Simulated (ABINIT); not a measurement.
Records of electronic-structure calculations.

```
! title: Rhodium (Fm-3m): electron-phonon coupling
! method: DFT LDA, scalar-relativistic, plane waves, PseudoDojo norm-conserving pseudopotentials
! program: ABINIT 10.8.3
! settings of one run: cutoff 40 Ha, 12×12×12 k-mesh, nonlocal form Legendre, Gaussian occupations, smearing width 0.01 Ha, tolvrs 1.00e-10, 4×4×4 q-mesh
! notes: The database entry behind the starting cell differs from later determinations by our own check (an axis about 0.2 % short against later determinations). The program’s warnings: ASR/=0 not allowed with q/=0 => ASR reset to 0 locally 
. The base run prints -1.3 GPa, mostly the error of a finite basis; the relaxation, with a smoothed and higher cutoff, had brought the cell to rest. These are harmonic frequencies at zero temperature: anharmonic shifts and linewidths and thermal expansion are left out. In a metal the frequencies hang on the k mesh and the smearing, most of all near Kohn anomalies.
! space group after relaxation: Fm-3m
! volume per atom: 13.3 Å³
! q mesh: 4×4×4
! lowest mode on the q mesh (acoustic ones at the zone centre apart): 105.1 cm⁻¹
! zero-point energy per atom: 34.6 meV
! heat capacity at 300 K: 23.3 J/(mol atoms K)
! vibrational entropy at 300 K: 29.5 J/(mol atoms K)
! electron-phonon coupling constant: 0.520
! logarithmic mean frequency weighted by the coupling: 253.7 K
! density of states at the Fermi level: 1.21 states/eV/cell
! imaginary modes on the q mesh: none
CELL_PARAMETERS angstrom
0.00000 1.87848 1.87848
1.87848 0.00000 1.87848
1.87848 1.87848 0.00000
ATOMIC_POSITIONS crystal
Rh 0.00000 0.00000 0.00000
```

Measured cost of this study's runs, whether or not they are used above (ABINIT, LDA, Rh, 1 atom), on shared hosts:

| run | k-mesh | cutoff | q-mesh | hardware | runs | wall time |
| --- | --- | --- | --- | --- | --- | --- |
| single point | 8×8×8 | 40 Ha | – | 8 MPI ranks of Arm Neoverse V2 | 1 | 3 s |
| relax cell and atoms | 12×12×12 | 49 Ha | – | 8 MPI ranks of Arm Neoverse V2 | 1 | 24 s |
| single point | 12×12×12 | 40 Ha | – | 8 MPI ranks of Arm Neoverse V2 | 1 | 5.8 s |
| zone-centre linear response | 12×12×12 | 40 Ha | – | 8 MPI ranks of Arm Neoverse V2 | 1 | 16 s |
| phonons by linear response | 12×12×12 | 40 Ha | 4×4×4 | 8 MPI ranks of Arm Neoverse V2 | 1 | 22 min |
| phonon dispersion | 12×12×12 | 40 Ha | 4×4×4 | 1 thread of Arm Neoverse V2 | 1 | 0.59 s |
| phonon density of states | 12×12×12 | 40 Ha | 4×4×4 | 1 thread of Arm Neoverse V2 | 1 | 0.76 s |
| non-self-consistent bands | 24×24×24 | 40 Ha | – | 8 MPI ranks of Arm Neoverse V2 | 1 | 18 s |
| electron-phonon coupling | 24×24×24 | 40 Ha | 4×4×4 | 8 MPI ranks of Arm Neoverse V2 | 3 | 66 s to 1.8 min each |

Each time is that of one step. Some steps read the files of earlier runs, which need not all be listed here.

[Host names and launcher messages were left out of these logs when they were recorded.]

[Logs are printed without paths, hosts, clocks, repeated set-up lines and the standing remarks that a program may print on its own settings, such as how far it seeks lower states.]

[Hosts, paths, dates, database ids (printed as entryN), source tags and the programs' standing remarks are cut or masked in the printed files.]
